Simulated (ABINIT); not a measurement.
Two runs on K2PtC2 (P-3m1).

```xyz
5
Lattice="5.1383 0.0000 0.0000 -2.5692 4.4499 0.0000 0.0000 0.0000 5.1945" Properties=species:S:1:pos:R:3 pbc="T T T"
K     0.0000    2.9666    4.0426
K     2.5692    1.4833    1.1520
Pt    0.0000    0.0000    2.5973
C     0.0000    0.0000    4.5602
C     0.0000    0.0000    0.6343
```

The cell and positions are those that the Materials Project relaxed with its own functionals (PBE, PBE+U or r2SCAN), kept fixed. Spin-orbit coupling is left out unless a run names it.

The first (ABINIT, G0W0 on LDA, norm-conserving files, 3×3×2 mesh, 100 bands, screening to 106.1 eV, Godby-Needs plasmon pole) moved the gap on the mesh from 1.14 eV to 1.86 eV.

What gap does the second give (ABINIT, evGW on LDA, norm-conserving files, 3×3×2 mesh, 100 bands, screening to 106.1 eV, Godby-Needs plasmon pole, carried to self-consistency)?

2.11 eV, that is +0.25 eV from the first. Updating W too weakens the screening and widens the gap further.

A denser mesh or path gives a starting gap of 0.82 eV: the GW mesh misses a band edge, so its gaps are not the fundamental one.

The 3×3×2 mesh is coarse for this cell, which bears on the long-range parts of exchange and screening.

Wall times in the study that this comes from, which may hold more runs than are used here (ABINIT, LDA, K2PtC2, 5 atoms, cutoff 37 Ha), all on 4 MPI ranks of Arm Neoverse V1, shared host:

| run | k-mesh | bands | screening cutoff | frequencies | runs | wall time |
| --- | --- | --- | --- | --- | --- | --- |
| SCF | 6×6×4 | – | – | – | 1 | 88 s |
| states at fixed density | 3×3×2 | 110 | – | – | 1 | 75 s |
| screening | 3×3×2 | 100 | 3.9 Ha | plasmon pole | 1 | 47 s |
| G0W0 self-energy | 3×3×2 | 100 | 3.9 Ha | plasmon pole | 1 | 17 s |
| screening, one cycle | 3×3×2 | 100 | 3.9 Ha | plasmon pole | 6 | 22 to 30 s each |
| evGW self-energy, one cycle | 3×3×2 | 100 | 3.9 Ha | plasmon pole | 3 | 1.7 min each |

Each time is that of one step. Some steps read the files of earlier runs, which need not all be listed here.

[Paths, hosts, dates, memory and timing lines, banners, echoed tables and standing remarks are left out of the program output.]

[Logs are printed without paths, hosts, clocks, repeated set-up lines and the standing remarks that a program may print on its own settings, such as how far it seeks lower states.]

[Runs of the session that timed out or met a known fault of the program may be left out.]

[Hosts, paths, dates, database ids (printed as entryN), source tags and the programs' standing remarks are cut or masked in the printed files.]

[G0W0 gaps are taken among the corrected bands and points alone; a level outside them can change the order at an edge.]

[Where the unnamed code stands beside ABINIT at settings called matched, ABINIT's density can come from a denser mesh and the files from another edition; pairs whose starting gaps differed by over 0.03 eV were left out, so agreement reads better than it is.]
